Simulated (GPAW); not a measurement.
# CuI (Cmcm): the Cu K absorption edge, part 3 of 3

Aim: the near-edge shape at the Cu K edge of CuI (Cmcm), and what the core hole does to it.

GPAW 26.7.0; X-ray absorption from dipole matrix elements to empty bands, plane-wave PAW LDA.

So far. Step 5 (Spectrum with FCH, Cu atom 3): Main maxima below 30 eV (height): 3.8 eV (1.33), 7.2 eV (1.13), 10.4 eV (1.16), 16.6 eV (1.02), 22.6 eV (1.08) and 29.8 eV (1.02).  Step 5 (Spectrum with FCH, Cu atom 3): The hole costs E(hole) − E(ground) = 8987.78 eV, and the lowest empty level of the hole cell on the spectrum's mesh lies at 4.20 eV, which puts the zero at 8991.98 eV.

## 8. Spectrum with FCH, Cu atom 3

Another set-up is tried: smearing (eV) to 1.5.

Contents of xas.py:

```python
import numpy as np
from ase import Atoms
from ase.parallel import parprint, paropen
from gpaw import GPAW, PW, FermiDirac, Mixer, MixerDif, setup_paths
from gpaw.test import gen
setup_paths.insert(0, '.')
gen('Cu', name='fch1s', xcname='LDA', corehole=(1, 0, 1), write_xml=True)
from gpaw.mpi import world
world.barrier()

atoms = Atoms('I4Cu4',
    cell=[[3.73316759, -3.71108637, 4.30699767],
     [3.73316759, 3.71108637, 4.30699767],
     [-3.73316759, 3.71108637, 4.30699767]],
    scaled_positions=[[0.85495732, 0.77004268, 0.625],
     [0.35495732, 0.77004268, 0.125],
     [0.64504268, 0.22995732, 0.875],
     [0.14504268, 0.22995732, 0.375],
     [0.20456117, 0.42043883, 0.625],
     [0.70456117, 0.42043883, 0.125],
     [0.29543883, 0.57956117, 0.875],
     [0.79543883, 0.57956117, 0.375]],
    pbc=True)
atoms.calc = calc = GPAW(legacy_gpaw=True, mode=PW(430), xc='LDA', setups={4: 'fch1s'},
    kpts={'size': (3, 3, 3), 'gamma': True}, occupations=FermiDirac(1.5),
    charge=0, mixer=Mixer(0.1, 5, 50), maxiter=150,
    convergence={'density': 0.0001}, txt='scf.txt')
energy = atoms.get_potential_energy() + calc.get_reference_energy()
ef = calc.get_fermi_level()
out = dict(energy=energy, fermi=ef, forces=atoms.get_forces().tolist())
parprint(f'all-electron energy {energy:.4f} eV, Fermi level {ef:.4f} eV')
ev = np.array([[calc.get_eigenvalues(k, s) for k in range(len(calc.get_ibz_k_points()))] for s in range(calc.get_number_of_spins())])
out['homo'], out['lumo'], out['counts'] = ev[ev < ef].max(), ev[ev > ef].min(), sorted(set((ev < ef).sum((0, 2)).tolist()))
out['filled'] = (ev[:, 0] < ef).sum(1).tolist()

from ase.units import Ha
from gpaw.xas import dipole_matrix_elements
nb = int(calc.get_number_of_electrons() / 2) + 145
top, nb = nb, nb + 8 + nb // 12
nscf = calc.fixed_density(kpts={'size': (3, 3, 3), 'gamma': True}, nbands=nb,
    convergence={'bands': top, 'eigenstates': 1e-5}, maxiter=60, txt='nscf.txt')
cell = atoms.cell.array
ops = [cell.T @ U.T @ np.linalg.inv(cell.T) for U in nscf.wfs.kd.symmetry.op_scc]
filled = [36]  # bands filled in the ground state, by spin
E = np.arange(-6, 34, 0.1)
fwhm = np.interp(E, [4, 25], [1.55, 3.5])
Y, X, zero, highest = 0, 0, 1e9, 1e9
for spin in range(nscf.get_number_of_spins()):
    wfs = nscf.wfs
    A = dipole_matrix_elements(wfs.setups[4])
    eps = np.zeros((wfs.kd.nibzkpts, nb))
    d = np.zeros((3, A.shape[1], wfs.kd.nibzkpts, nb), complex)
    for kpt in wfs.kpt_u:
        if kpt.s == spin and 4 in kpt.P_ani:
            eps[kpt.k] = kpt.eps_n * Ha
            d[:, :, kpt.k] = (kpt.weight * wfs.nspins / 2) ** 0.5 * np.inner(A, kpt.P_ani[4])
    world.sum(eps)
    world.sum(d)
    T = np.einsum('amkn,bmkn->abkn', d, d.conj()).real
    T = sum(np.einsum('ai,ijkn,bj->abkn', R, T, R) for R in ops) / len(ops)
    empty = np.ones_like(eps, bool) & (np.arange(nb) >= filled[spin])
    zero, highest = min(zero, eps[empty].min()), min(highest, eps[:, top - 1].min())
    lines = [(eps, T, empty)] if spin == 0 else lines + [(eps, T, empty)]
for eps, T, empty in lines:
    f = np.einsum('aakn->akn', T).reshape(3, -1)
    x = eps.ravel() - zero
    w = np.interp(x, E, fwhm) / 2.35482
    g = np.exp(-0.5 * ((E[:, None] - x) / w) ** 2) / (w * (2 * np.pi) ** 0.5)
    Y = Y + (f * empty.ravel()) @ g.T
    X = X + (f * ~empty.ravel()) @ g.T
out.update(E=E.round(2).tolist(), xas=Y.tolist(), xes=X.tolist(), zero=zero, valid=highest - zero, nk=len(eps), nb=nb)
for i in range(0, len(E), 10):
    parprint(f'{E[i]:7.2f}', *(f'{v:10.3e}' for v in Y[:, i]))
import json
with paropen('out.json', 'w') as f:
    json.dump(out, f)
```

The run is started by

```bash
$ OMP_NUM_THREADS=1 mpirun -n 4 gpaw python xas.py
```

Numbers of over 12 decimals in the logs are rounded to 6 here.

Log:

```text
Input parameters:
  convergence: {density: 0.0001}
  kpts: {gamma: True,
         size: (3, 3, 3)}
  maxiter: 150
  mixer: {backend: pulay,
          beta: 0.1,
          method: separate,
          nmaxold: 5,
          weight: 50}
  mode: {ecut: 430.0,
         name: pw}
  occupations: {fixmagmom: False,
                name: fermi-dirac,
                width: 1.5}
  setups: {4: fch1s}

Initialize ...

[...]
*d    :     0.252057
--------------------------------

Diagonalizing with gridspacing h=0.050

state   all-electron     PAW
-------------------------------
4s:      -0.517664    -0.517809
4p:      -0.294182    -0.294289
3d:      -0.747943    -0.748405
*f:                   -0.018700
-------------------------------
all-electron energy -944373.6622 eV, Fermi level 4.1506 eV
[...]
32.00  1.769e-07  1.504e-07  1.476e-07
  33.00  1.667e-07  1.372e-07  1.489e-07
[key lines of the parts left out:]
Converged after 111 iterations.
Dipole moment: (-0.136228, 0.098715, -0.111211) |e|*Ang
Free energy:    -49.533508
Fermi level: 4.15058
```

The job ended after 3 min (4 MPI ranks of Arm Neoverse V2, shared host; peak memory 0.32 GiB).

The run finished. A setting was moved off its sound value on purpose, so it serves as a test and not as the result.

The fault put into the input: the smearing is far too wide.

Against the first run the r.m.s. difference is 6 %. The highest intensity below 24 eV goes from 3.8 eV (1.33) to 3.6 eV (1.43).

```tsv
E (eV)	first run	this run
-2.0	0.00	0.00
-0.5	0.01	0.01
1.0	0.49	0.35
2.5	1.26	1.16
4.0	1.32	1.37
5.5	0.90	0.89
7.0	1.12	1.11
8.5	1.01	1.02
10.0	1.14	1.18
11.5	1.06	1.09
13.0	0.95	0.98
14.5	0.98	1.00
16.0	1.02	1.03
17.5	1.00	1.03
19.0	0.88	0.92
20.5	0.85	0.88
22.0	1.04	1.05
23.5	1.02	1.05
25.0	0.81	0.84
26.5	0.75	0.78
28.0	0.89	0.90
29.5	1.01	1.02
31.0	0.95	0.97
```

## 9. What the core hole does

Both curves are counted from their own zero, so only the shift of weight within the empty states shows.

```tsv
E (eV)	no hole	FCH
-2.0	0.00	0.00
-1.0	0.00	0.00
0.0	0.03	0.04
1.0	0.26	0.49
2.0	0.63	1.21
3.0	1.10	1.25
4.0	1.21	1.32
5.0	1.05	0.99
6.0	0.88	0.93
7.0	0.97	1.12
8.0	1.04	1.05
9.0	1.13	1.01
10.0	1.34	1.14
11.0	1.30	1.13
12.0	0.92	0.99
13.0	0.85	0.95
14.0	1.11	0.98
15.0	1.33	0.99
16.0	1.35	1.02
17.0	1.17	1.02
18.0	0.95	0.97
19.0	0.84	0.88
20.0	0.90	0.83
21.0	1.09	0.90
22.0	1.28	1.04
23.0	1.29	1.07
24.0	1.11	0.95
25.0	0.90	0.81
26.0	0.80	0.74
27.0	0.84	0.78
28.0	0.96	0.89
29.0	1.08	0.99
30.0	1.13	1.01
31.0	1.08	0.95
32.0	1.02	0.86
```

With each curve scaled to its own mean, the area from −2 to 6 eV with the hole is 5.8 against 4.7, and the centre of weight from −1 to 20 eV moves by -0.7 eV: the hole pulls the absorber's empty states down.

## 10. Outcome

| Property | Result |
| --- | --- |
| absorber and edge | Cu K, atom 3 of the ground-state input (counted from 1) |
| surroundings | 2 Cu at 2.46 Å, 2 I at 2.58 Å and 1 I at 2.59 Å (5-fold, site symmetry m2m) |
| highest intensity below 24 eV | 3.8 eV above the zero, height 1.33 |
| photon energy of the zero, with the added terms | 8962.2 eV (raw 8992.0 eV; LDA puts this hole about 18 eV below PBE, itself good to a few eV) |

The Cu K edge of atom 3, with 2 Cu at 2.46 Å, 2 I at 2.58 Å and 1 I at 2.59 Å (5-fold, site symmetry m2m), has its highest intensity of the first 24 eV at 3.8 eV above the zero, near 8966 eV in photon energy (LDA puts this hole about 18 eV below PBE, itself good to a few eV), 1.3 times the mean level of the first 20 eV (Gaussian full width 1.55 eV up to 4 eV, rising linearly to 3.5 eV at 25 eV). With each curve scaled to its own mean, the area from −2 to 6 eV with the hole is 5.8 against 4.7, and the centre of weight from −1 to 20 eV moves by -0.7 eV: the hole pulls the absorber's empty states down. A cell with holes 4.3 Å apart changes the curve by 14 % r.m.s. (13 % after the best shift). At the Cu K edge of atom 3 polarisation matters most near 2.0 eV, where the curves differ by 2.2 on this scale. The script folds with a Gaussian, whereas the core hole's own line is a Lorentzian, so the onset is too steep and the first peak too high. The mesh is coarse (0.40 Å⁻¹ between points), so small maxima may be mesh ripples. Lifetime broadening is put in by hand, and intensities beyond about 20 eV depend on it and on the partial waves. The structure is a computed Materials Project entry and may be a hypothetical form.

[Banner, clock and machine lines of the logs are left out without a mark of their own.]

[Logs are printed without paths, hosts, clocks, repeated set-up lines and the standing remarks that a program may print on its own settings, such as how far it seeks lower states.]

[Hosts, paths, dates, database ids (printed as entryN), source tags and the programs' standing remarks are cut or masked in the printed files.]

[Lists of maxima count a maximum above −3 eV only where it reaches 4 % of the highest in the window and stands out from its surroundings by 2 % of it (1.5 % where it reaches 55 %); shoulders and weaker maxima are passed over, and of the rest the first, up to two pre-edge ones and the few strongest are named.]
